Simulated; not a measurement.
**MnO (Manganosite, Fm-3m): phonons up a ladder of methods**

Which level is worth its cost for the vibrations of MnO (Manganosite, Fm-3m)?

Method: DFT PBEsol+U, scalar-relativistic, plane waves, PAW, in the first sound run; inputs show where later runs differ.

### Step 1. Starting point

The structure is cubic, space group Fm-3m (No. 225). Conventional cell: a = 4.446 Å, b = 4.446 Å, c = 4.446 Å, α = 90.00°, β = 90.00°, γ = 90.00°. Mn has 6 O at 2.22 Å nearest. O has 6 Mn at 2.22 Å nearest. Farther neighbours and most contacts between anions are not listed.

### Step 2. A magnetic order at the starting cell, 2 atoms

Phonons depend on the magnetic state, so simple orders are compared first, at the starting cell. This run starts ferromagnetic.

Contents of input.yaml:

```yaml
crystal:
  lattice:
    - [0.0, 2.223, 2.223]
    - [2.223, 0.0, 2.223]
    - [2.223, 2.223, 0.0]
  atoms:
    - { symbol: Mn, position: [0.0, 0.0, 0.0], spin: 4.0 }
    - { symbol: O, position: [0.5, 0.5, 0.5] }
kpoints:
  mp_grid: { grid: [12, 12, 12] }
hamiltonian:
  xc: pbesol
  hubbard: { sites: [{ species: Mn, l: d, u_eff: 3.9 }] }
scf:
  occupations: { method: gaussian, width: 0.05 }
  max_iter: 100
output:
  forces: true
  stress: true
  eigenvalues: true
  populations: true
magnetization:
  spin_polarized: true
```

Run with:

```
$ dft run input.yaml --threads 4 --pin off --max-ram 16384MiB --backend cpu --events-out ev --progress --plain --runs-dir out
```

Numbers of over 12 decimals in the logs are rounded to 6 here.

The program printed:

```text
Mn: projections on atomic orbitals take those of the free atom [Ne] 3s2 3p6 3d5 4s2, of charge +0.00 (hamiltonian.pseudopotentials.projection_atoms); the dataset's partial waves leave at most 9.0e-7 of an orbital's norm unspanned inside its sphere
[...]
k-point 71 ↓: bands = [... 7 lower, 8.4199, 16.2398, 16.2398, 16.9840, 17.5393, 17.6396, 22.1857, 23.0095, ... 2 higher]
Occupation matrices written to <dir>
--- Löwdin populations: 2 sites ---
  site symbol       q [e]    m [muB]
     0     Mn     13.7637     4.7473
     1      O      7.1041     0.2281
  spilling = 0.006294 (of n_electrons = 21.000000)
[key lines of the parts left out:]
SCF converged after 12 iterations
Magnetization: 5.0000 μB (13.0000 up, 8.0000 down)
Free energy (F): -4428.647577 eV
Fermi energy:    12.726865 eV
P = ⅓ Tr σ = 2.8538 GPa (28.538 kbar)
```

It took 2.8 s on 4 threads of Arm Neoverse V1, shared host; peak memory 0.34 GiB.

Numbers from this step:

```yaml
magnetization: 5.000 μB
absolute_magnetization: 5 μB
site_moments: 4.266, 0.1799 μB
pressure: 2.854 GPa
volume_per_atom: 10.99 Å³
gap_on_the_k_mesh: 0 eV
```

The cell carries a net spin moment of 5.00 μB and an absolute one of 5.00 μB.

### Step 3. A magnetic order at the starting cell, 4 atoms

Phonons depend on the magnetic state, so simple orders are compared first, at the starting cell. This run starts antiferromagnetic, q = (0.5, 0.5, 0.5).

System of this step: MnO (Manganosite, Fm-3m). Symmetry: Fm-3m, No. 225, cubic system. Conventional cell: a = 4.446 Å, b = 4.446 Å, c = 4.446 Å, α = 90.00°, β = 90.00°, γ = 90.00°. Nearest to Mn lie 6 O at 2.22 Å. Nearest to O lie 6 Mn at 2.22 Å. Farther neighbours and most contacts between anions are not listed.

input.yaml, the sections that differ from step 2:

```yaml
crystal:
  lattice:
    - [2.223, 0.0, -2.223]
    - [2.223, -2.223, 0.0]
    - [-2.223, -2.223, -4.446]
  atoms:
    - { symbol: Mn, position: [0.0, 0.5, 0.5], spin: -4.0 }
    - { symbol: Mn, position: [0.0, 0.0, 0.0], spin: 4.0 }
    - { symbol: O, position: [0.5, 0.25, 0.75] }
    - { symbol: O, position: [0.5, 0.75, 0.25] }
# kpoints, hamiltonian, scf, output, magnetization: as in step 2
```

The program printed:

```text
[...]
Crystal: 4 atoms, lattice volume = 43.942 Å³
Basis set: ecut = 420 eV, 845 PW (Γ), exchange–correlation on 48×48×80 points (8 copies of the dense FFT grid, shifted against one another)
Bands: 30, of which v1, the nominal top of the filled ones, is band 21 counted from 1 (20 counted from 0)
Symmetry: 12 space group operations
[...]
k-point 188 ↓: bands = [... 17 lower, 9.5156, 9.6653, 11.0238, 11.2601, 16.5666, 16.6096, 16.7168, 17.3247, ... 5 higher]
Occupation matrices written to <dir>
--- Löwdin populations: 4 sites ---
  site symbol       q [e]    m [muB]
     0     Mn     13.7754    -4.6813
     1     Mn     13.7754     4.6813
     2      O      7.0952    -0.0000
     3      O      7.0952    -0.0000
  spilling = 0.006161 (of n_electrons = 42.000000)
[key lines of the parts left out:]
SCF converged after 11 iterations
Magnetization: 0.0000 μB (21.0000 up, 21.0000 down)
Free energy (F): -8857.438823 eV
Fermi energy:    12.522411 eV
P = ⅓ Tr σ = 0.1982 GPa (1.982 kbar)
```

Elapsed: 7.6 s, on 4 threads; peak memory 0.75 GiB; 28 s of CPU time.

At this level the gap is 1.64 eV on the k-mesh of the self-consistent run, which can miss the band edges. The cell carries a net spin moment of 0.00 μB and an absolute one of 9.44 μB, so the moments cancel.

### Step 4. A magnetic order at the starting cell, 4 atoms (run 2)

Phonons depend on the magnetic state, so simple orders are compared first, at the starting cell. This run starts antiferromagnetic, q = (0.5, 0.5, 0).

input.yaml, the sections that differ from step 3:

```yaml
crystal:
  lattice:
    - [2.223, -2.223, 0.0]
    - [-2.223, -2.223, 0.0]
    - [0.0, 0.0, -4.446]
  atoms:
    - { symbol: Mn, position: [0.5, 0.5, 0.5], spin: -4.0 }
    - { symbol: Mn, position: [0.0, 0.0, 0.0], spin: 4.0 }
    - { symbol: O, position: [0.5, 0.5, 0.0] }
    - { symbol: O, position: [0.0, 0.0, 0.5] }
kpoints:
  mp_grid: { grid: [10, 10, 6] }
# hamiltonian, scf, output, magnetization: as in step 3
```

The program printed:

```text
[...]
Crystal: 4 atoms, lattice volume = 43.942 Å³
Basis set: ecut = 420 eV, 855 PW (Γ), exchange–correlation on 48×48×60 points (8 copies of the dense FFT grid, shifted against one another)
Bands: 30, of which v1, the nominal top of the filled ones, is band 21 counted from 1 (20 counted from 0)
Symmetry: 16 space group operations
[...]
k-point 83 ↓: bands = [... 17 lower, 9.2915, 9.5650, 9.5650, 11.1241, 16.1287, 16.1287, 16.9115, 17.4787, ... 5 higher]
Occupation matrices written to <dir>
--- Löwdin populations: 4 sites ---
  site symbol       q [e]    m [muB]
     0     Mn     13.7624    -4.7252
     1     Mn     13.7624     4.7252
     2      O      7.1040     0.0754
     3      O      7.1040    -0.0754
  spilling = 0.006364 (of n_electrons = 42.000000)
[key lines of the parts left out:]
SCF converged after 11 iterations
Magnetization: 0.0000 μB (21.0000 up, 21.0000 down)
Free energy (F): -8857.395382 eV
Fermi energy:    12.990555 eV
P = ⅓ Tr σ = 1.2832 GPa (12.832 kbar)
```

Run time: 3.7 s. Hardware: 4 threads; peak memory 0.53 GiB; 13 s of CPU time.

The cell carries a net spin moment of 0.00 μB and an absolute one of 9.65 μB, so the moments cancel.

### Step 5. Comparing the runs

Times are for 4 threads of Arm Neoverse V1, shared host. The series side by side:

```
no.    k-mesh  magnetization (μB)  absolute magnetization (μB)  pressure (GPa)  gap on the k-mesh (eV)   time  memory (GiB)
  1  12×12×12               5.000                            5           2.854                       0  2.8 s          0.34
  2  12×12×12                   0                        9.440          0.1982                   1.639  7.6 s          0.75
  3   10×10×6                   0                        9.649           1.283                  0.5619  3.7 s          0.53
```

### Step 6. The orders compared

An antiferromagnetic start is carried into the relaxation if it ends more than 3 meV per atom below the ferromagnetic start.

This step gave:

```yaml
start_carried_on: antiferromagnetic, q = (0.5, 0.5, 0.5)
```

Orders, by row:

```
                        starting order  atoms  energy from the first start (meV/atom)  largest moment (μB)  gap on mesh (eV)  net moment of the cell (μB)  order kept
                         ferromagnetic      2                                       0                 4.27                 0                            5         yes
antiferromagnetic, q = (0.5, 0.5, 0.5)      4                                   -35.9                 4.22              1.64                            0         yes
  antiferromagnetic, q = (0.5, 0.5, 0)      4                                   -25.1                 4.25              0.56                            0         yes
```

The start carried on is the antiferromagnetic, q = (0.5, 0.5, 0.5) one.

### Step 7. Bringing the structure to rest

Harmonic phonons are second derivatives at a point where the forces vanish, and they are wanted at zero stress, so atoms and cell are relaxed first.

input.yaml, the sections that differ from step 4:

```yaml
crystal:
  lattice:
    - [2.223, 0.0, -2.223]
    - [2.223, -2.223, 0.0]
    - [-2.223, -2.223, -4.446]
  atoms:
    - { symbol: Mn, position: [0.0, 0.5, 0.5], spin: -4.65 }
    - { symbol: Mn, position: [0.0, 0.0, 0.0], spin: 4.65 }
    - { symbol: O, position: [0.5, 0.25, 0.75] }
    - { symbol: O, position: [0.5, 0.75, 0.25] }
kpoints:
  mp_grid: { grid: [10, 10, 10] }
scf:
  occupations: { method: gaussian, width: 0.02 }
relax:
  adjacent_minimum: "off"
  f_tol: 0.005
  max_steps: 80
  cell: { stress_tol: 0.05 }
# hamiltonian, output, magnetization: as in step 4
```

The program printed:

```text
[...]
Crystal: 4 atoms, lattice volume = 43.942 Å³
Basis set: ecut = 420 eV, 845 PW (Γ), exchange–correlation on 48×48×80 points (8 copies of the dense FFT grid, shifted against one another)
Bands: 31, of which v1, the nominal top of the filled ones, is band 21 counted from 1 (20 counted from 0)
Symmetry: 12 space group operations
[...]
k-points: 116 of 1000
[...]
Starting moments: Σ|m| = 9.3 μB on 2 of 4 sites
[...]
SCF iter   1: F=—  HF=-8860.203717 eV  |F-HF|=—  |Δ(HF+E_count)|=         —  Δρ=9.80e-2 (↑9.80e-2 ↓9.80e-2)  dr2=1.24e1  dr2_m=4.61e-1  M=0.000 μB ∫|m|=9.005 μB  β_m=1.00  ethr=3.10e-3  ⟨swp⟩=4.3  Hψ=12554  notcnv=0  defer=2
[...]
SCF iter  12: F=-8857.438791 eV  HF=-8857.438791 eV  |F-HF|=3.64e-12  |Δ(HF+E_count)|=  9.28e-11  Δρ=8.02e-8 (↑8.02e-8 ↓8.02e-8)  dr2=5.05e-12  dr2_m=6.10e-13  M=0.000 μB ∫|m|=9.439 μB  ethr=1.00e-12  ⟨swp⟩=1.0  Hψ=8782  notcnv=0
SCF 1 converged in 12 iterations: F = -8857.438791 eV  dr2 = 5.05e-12
[...]
relax step   1: F+E_penalty+E_count = -8857.43879105 eV  Δ(F+E_penalty+E_count) = +0.000e0 eV  max|allowed force component| = 1.262e-29 eV/Å  Δτ_max = 0.0000 Å  P = +0.198 GPa  Ω = 43.942 Å³  (12 SCF iters, dr2 threshold 1.00e-7 eV, accepted)
Crystal: 4 atoms, lattice volume = 43.972 Å³
[...]
Starting moments: Σ|m| = 9.3 μB on 2 of 4 sites; this step starts from the density that it was given
[...]
iter 1 solved again at ethr=1.09e-6 eV; its pass at ethr=3.10e-3 eV (dr2=4.56e-4 eV) is discarded
[...]
SCF iter   5: F=-8857.444182 eV  HF=-8857.444181 eV  |F-HF|=3.91e-7  |Δ(HF+E_count)|=   1.09e-6  Δρ=2.96e-5 (↑2.96e-5 ↓2.96e-5)  dr2=2.43e-7  dr2_m=1.68e-7  M=0.000 μB ∫|m|=9.433 μB  ethr=9.52e-10  ⟨swp⟩=4.0  Hψ=15827  notcnv=0
SCF 2 converged in 5 iterations: F = -8857.444182 eV  dr2 = 2.43e-7
relax step   2: F+E_penalty+E_count = -8857.44418176 eV  Δ(F+E_penalty+E_count) = -5.391e-3 eV  max|allowed force component| = 3.263e-29 eV/Å  Δτ_max = 0.0000 Å  P = -0.129 GPa  Ω = 43.972 Å³  energy of the carried Pulay correction = -1.213e-4 eV  (5 SCF iters, dr2 threshold 4.00e-7 eV, accepted)
Crystal: 4 atoms, lattice volume = 43.957 Å³
Basis set: ecut = 420 eV, 833 PW (Γ), exchange–correlation on 48×48×80 points (8 copies of the dense FFT grid, shifted against one another)
[...]
SCF iter   4: F=-8857.444673 eV  HF=-8857.444673 eV  |F-HF|=1.21e-7  |Δ(HF+E_count)|=   6.18e-7  Δρ=1.54e-5 (↑1.54e-5 ↓1.54e-5)  dr2=2.27e-7  dr2_m=2.36e-8  M=0.000 μB ∫|m|=9.434 μB  ethr=9.52e-10  ⟨swp⟩=5.5  Hψ=14973  notcnv=0
SCF 3 converged in 4 iterations: F = -8857.444673 eV  dr2 = 2.27e-7
relax step   3: F+E_penalty+E_count = -8857.44467253 eV  Δ(F+E_penalty+E_count) = -4.908e-4 eV  max|allowed force component| = 1.902e-29 eV/Å  Δτ_max = 0.0000 Å  P = -0.021 GPa  Ω = 43.957 Å³  energy of the carried Pulay correction = -5.991e-5 eV  (4 SCF iters, dr2 threshold 4.00e-7 eV, accepted)
[...]
relax step   4: F+E_penalty+E_count = -8857.44498670 eV  Δ(F+E_penalty+E_count) = -3.142e-4 eV  max|allowed force component| = 1.880e-29 eV/Å  Δτ_max = 0.0000 Å  P = -0.009 GPa  Ω = 43.957 Å³  stress off target by 1.06e-1 GPa  SCF on the basis re-selected at this cell (its energy is not comparable with the rows above)  (6 SCF iters)
[...]
relax step   5: F+E_penalty+E_count = -8857.44501133 eV  Δ(F+E_penalty+E_count) = -2.464e-5 eV  max|allowed force component| = 5.570e-29 eV/Å  Δτ_max = 0.0000 Å  P = -0.007 GPa  Ω = 43.954 Å³  energy of the carried Pulay correction = +1.135e-5 eV  (3 SCF iters, dr2 threshold 2.81e-8 eV, accepted)
[...]
SCF iter   5: F=-8857.445006 eV  HF=-8857.445006 eV  |F-HF|=7.28e-11  |Δ(HF+E_count)|=   4.16e-9  Δρ=1.51e-7 (↑1.51e-7 ↓1.51e-7)  dr2=1.04e-12  dr2_m=3.79e-12  M=0.000 μB ∫|m|=9.434 μB  ethr=1.00e-12  ⟨swp⟩=4.0  Hψ=10359  notcnv=0
SCF 6 converged in 5 iterations: F = -8857.445006 eV  dr2 = 1.04e-12
relax step   6: F+E_penalty+E_count = -8857.44500554 eV  Δ(F+E_penalty+E_count) = +5.794e-6 eV  max|allowed force component| = 5.067e-29 eV/Å  Δτ_max = 0.0000 Å  P = -0.008 GPa  Ω = 43.954 Å³  stress off target by 1.41e-2 GPa  SCF on the basis re-selected at this cell (its energy is not comparable with the rows above)  (5 SCF iters)
basis re-selected at this cell: Δ(F+E_penalty+E_count) = +5.794e-6 eV, ΔP = -0.000 GPa vs the last step (what re-selecting the basis moved, of the pressure what is left beyond the Pulay correction that the steps carried, after the strain that the cell walked since its last selection, with what the two solves' SCF thresholds leave and, on support functions, any second-order correction that the steps lacked; it is no m [...]
SCF converged after 5 iterations
Magnetization: 0.0000 μB (21.0000 up, 21.0000 down)
Absolute magnetization: 9.4349 μB (∫|ρ↑−ρ↓|, with the PAW one-centre terms)
[...]
Per-site moments (μB) at R_I (Å): [(-4.222727, 0.917171), (4.222727, 0.917171), (2.065757179766986e-16, 0.917171), (-1.9807345916744296e-16, 0.917171)]
Free energy (F): -8857.445006 eV
[...]
Internal energy: -8857.445006 eV  (E = F + TS)
E sigma→0 (E₀):  -8857.445006 eV
Fermi energy:    12.520037 eV
[...]
--- Stress (GPa, compression-positive) ---
       -0.007833      -0.003142      -0.003142
       -0.003142      -0.007833      -0.003142
       -0.003142      -0.003142      -0.007833
  P = ⅓ Tr σ = -0.0078 GPa (-0.078 kbar)
--- Band table (eV; the first three rows and the last of 232) ---
  k-point 0 ↑: bands = [... 17 lower, 9.9483, 10.0813, 11.0570, 11.0570, 13.3373, 16.3697, 16.4001, 16.4001, ... 6 higher]
  k-point 1 ↑: bands = [... 17 lower, 9.8572, 9.9339, 11.1446, 11.1446, 13.5376, 16.2862, 16.3935, 16.3935, ... 6 higher]
  k-point 2 ↑: bands = [... 17 lower, 9.6600, 9.6600, 11.3330, 11.3330, 14.0275, 16.1162, 16.3758, 16.3758, ... 6 higher]
  k-point 115 ↓: bands = [... 17 lower, 9.4770, 9.5519, 11.0763, 11.3004, 16.4500, 16.4719, 16.8985, 17.3376, ... 6 higher]
Occupation matrices written to <dir>
--- Relaxed structure (4 steps of the walk, 4 accepted, 2 SCFs on fresh bases) ---
  F+E_penalty+E_count = -8857.44500554 eV   max|allowed force component| = 5.067e-29 eV/Å   (the final SCF, on the basis selected at the relaxed cell)
  cell:  # Å, volume = 43.9545 Å³
    - [2.239382, -3.469446951953614e-18, -2.239382]
    - [2.239382, -2.239382, 0.0]
    - [-2.175170, -2.175170, -4.414552]
  atoms:
    - { symbol: Mn, position: [0.0, 0.5, 0.500000] }
    - { symbol: Mn, position: [0.0, 0.0, 0.0] }
    - { symbol: O, position: [0.500000, 0.250000, 0.75] }
    - { symbol: O, position: [0.500000, 0.750000, 0.25] }
--- Löwdin populations: 4 sites ---
  site symbol       q [e]    m [muB]
     0     Mn     13.7756    -4.6811
     1     Mn     13.7756     4.6811
     2      O      7.0949     0.0000
     3      O      7.0949     0.0000
  spilling = 0.006168 (of n_electrons = 42.000000)
```

The job ended after 19 s (4 threads; peak memory 0.63 GiB; 70 s of CPU time).

Relaxation path:

```
step  energy less that of the first step (eV)  largest force component (eV/Å)  pressure (GPa)  volume (Å³)
   1                                   0.0000                          0.0000            0.20        43.94
   2                                  -0.0054                          0.0000           -0.13        43.97
   3                                  -0.0059                          0.0000           -0.02        43.96
  4*                                  -0.0062                          0.0000           -0.01        43.96
   5                                  -0.0062                          0.0000           -0.01        43.95
  6*                                  -0.0062                          0.0000           -0.01        43.95
```

Relaxation steps marked * repeat the geometry before them on a plane-wave basis chosen anew for their cell, so energy and pressure can jump there.

The run keeps the 12 symmetry operations that it works with, so distortions that break them were not tested.

```
     cell as run  before  after  change
           a (Å)   3.144  3.167  +0.7 %
           b (Å)   3.144  3.167  +0.7 %
           c (Å)   5.445  5.381  -1.2 %
           β (°)   73.22  72.88  -0.5 %
volume (Å³/atom)   10.99  10.99  +0.0 %
```

The relaxed structure:

```cif
data_structure
_symmetry_space_group_name_H-M 'P 1'
_symmetry_Int_Tables_number 1
_cell_length_a 3.1670
_cell_length_b 3.1670
_cell_length_c 5.3806
_cell_angle_alpha 90.000
_cell_angle_beta 72.885
_cell_angle_gamma 60.000
_cell_volume 43.95
loop_
_atom_site_label
_atom_site_type_symbol
_atom_site_fract_x
_atom_site_fract_y
_atom_site_fract_z
_atom_site_occupancy
Mn1 Mn 0.00000 0.50000 0.50000 1
Mn2 Mn 0.00000 0.00000 0.00000 1
O3 O 0.50000 0.25000 0.75000 1
O4 O 0.50000 0.75000 0.25000 1
```

Numbers from this step:

```
absolute magnetization : 9.435 μB
site moments           : -4.223, 4.223, 2.07e-16, -1.98e-16 μB
pressure               : -0.007833 GPa
gap on the k-mesh      : 1.635 eV
gap by spin            : 1.635, 1.635 eV
direct gap on mesh     : 2.280 eV
```

In this step the volume went from 10.99 to 10.99 Å³/atom.

### Step 8. Relaxing to small forces for the phonons

Phonons need a cell at rest on their own settings, so the relaxation is repeated with tight tolerances on forces and stress, using the mesh and the filling of the phonon run that follows.

input.yaml, the sections that differ from step 7:

```yaml
crystal:
  lattice:
    - [2.239382307, 0.0, -2.239382307]
    - [2.239382307, -2.239382307, 0.0]
    - [-2.1751698898, -2.1751698898, -4.4145521968]
  atoms:
    - { symbol: Mn, position: [0.0, 0.5, 0.5], spin: -4.64 }
    - { symbol: Mn, position: [0.0, 0.0, 0.0], spin: 4.64 }
    - { symbol: O, position: [0.5, 0.25, 0.75] }
    - { symbol: O, position: [0.5, 0.75, 0.25] }
kpoints:
  mp_grid: { grid: [12, 12, 12] }
relax:
  adjacent_minimum: "off"
  f_tol: 0.001
  max_steps: 60
  cell: { stress_tol: 0.01 }
# hamiltonian, scf, output, magnetization: as in step 7
```

The program printed:

```text
[...]
Crystal: 4 atoms, lattice volume = 43.954 Å³
Basis set: ecut = 420 eV, 845 PW (Γ), exchange–correlation on 48×48×72 points (8 copies of the dense FFT grid, shifted against one another)
Bands: 31, of which v1, the nominal top of the filled ones, is band 21 counted from 1 (20 counted from 0)
Symmetry: 12 space group operations
[...]
- { symbol: O, position: [0.500000, 0.250000, 0.750000] }
    - { symbol: O, position: [0.500000, 0.750000, 0.25] }
--- Löwdin populations: 4 sites ---
  site symbol       q [e]    m [muB]
     0     Mn     13.7756    -4.6810
     1     Mn     13.7756     4.6810
     2      O      7.0949    -0.0000
     3      O      7.0949    -0.0000
  spilling = 0.006168 (of n_electrons = 42.000000)
[key lines of the parts left out:]
SCF converged after 4 iterations
Magnetization: 0.0000 μB (21.0000 up, 21.0000 down)
Free energy (F): -8857.445069 eV
Fermi energy:    12.520903 eV
P = ⅓ Tr σ = -0.0028 GPa (-0.028 kbar)
```

The job ended after 16 s (4 threads; peak memory 0.79 GiB).

Little changed from the start: no atom moved by 0.005 Å and no cell edge by 0.1 %.

This step gave:

```yaml
site_moments: -4.223, 4.223, 3.64e-17, -8.04e-17 μB
pressure: -0.002769 GPa
direct_gap_on_mesh: 2.281 eV
```

The forces vanish by symmetry and the pressure is -0.003 GPa, within the tolerances set. The cell now holds 10.99 Å³/atom. Within 0.01 Å the structure now has space group R-3m, not the Fm-3m of the start.

[end of part 1 of 3]

[Logs are printed without paths, hosts, clocks, repeated set-up lines and the standing remarks that a program may print on its own settings, such as how far it seeks lower states.]

[Hosts, paths, dates, database ids (printed as entryN), source tags and the programs' standing remarks are cut or masked in the printed files.]
